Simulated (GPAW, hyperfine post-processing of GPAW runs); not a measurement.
# Reading the 19F spectrum of Sr2Fe2S2OF2

Calculated values: DFT, revPBE+U, plane-wave PAW, GPAW setups, collinear spin, scalar-relativistic (GPAW), contact and point-dipole shifts scaled to 340 K with Θ = 0 K (a pure Curie law); spin-only moments, above the ordering temperature.

```xyz
9
Lattice="-2.0200 2.0200 8.9990 2.0200 -2.0200 8.9990 2.0200 2.0200 -8.9990" Properties=species:S:1:pos:R:3 pbc="T T T"
Sr    0.0000    0.0000    5.9213
Sr    0.0000    0.0000   12.0767
Fe    0.0000    2.0200    0.0000
Fe    2.0200    0.0000    0.0000
S     0.0000    0.0000   16.3096
S     0.0000    0.0000    1.6884
F     0.0000    2.0200    4.4995
F     2.0200    0.0000    4.4995
O     0.0000    0.0000    8.9990
```

19F MAS at 9.4 T (376.7 MHz), 60 kHz, 340 K; contact and dipolar shift alone, no orbital or quadrupolar part; lines under 1.5 % of the strongest are left out. Lines of the NMR spectrum (strongest = 100):

| position (ppm) | intensity |
| --- | --- |
| -179.0 | 4.9 |
| -19.7 | 19 |
| 139.6 | 65 |
| 298.8 | 100 |
| 458.1 | 69 |
| 617.4 | 48 |
| 776.6 | 16 |
| 935.9 | 31 |
| 1095.2 | 41 |
| 1254.4 | 23 |
| 1413.7 | 22 |
| 1573.0 | 34 |
| 1732.2 | 13 |
| 1891.5 | 25 |
| 2050.8 | 26 |
| 2210.0 | 25 |
| 2369.3 | 17 |
| 2528.5 | 9.5 |
| 2687.8 | 4.2 |
| 2847.1 | 1.6 |

Q: Find the isotropic shifts among the lines and assign them to the F sites.

Sidebands are spaced by 159 ppm (the spinning rate over the resonance of 376.7 MHz). An isotropic line need not be the tallest: it is the area-weighted centre of its own family of sidebands, and the one that stays put when the rate is changed. Isotropic shifts: 936 ppm for atom 7 and the 1 atom equivalent to it (no Fe within 3.2 Å), reduced anisotropy 1682 ppm.

Measured cost: 9.3 min on 4 MPI ranks of Arm Neoverse V1, shared host (GPAW, SCF, revPBE+U, spin-polarised, Sr2Fe2S2OF2, 9 atoms, k-mesh 7×7×7, cutoff 500 eV).

[Logs are printed without paths, hosts, clocks, repeated set-up lines and the standing remarks that a program may print on its own settings, such as how far it seeks lower states.]

[Hosts, paths, dates, database ids (printed as entryN), source tags and the programs' standing remarks are cut or masked in the printed files.]
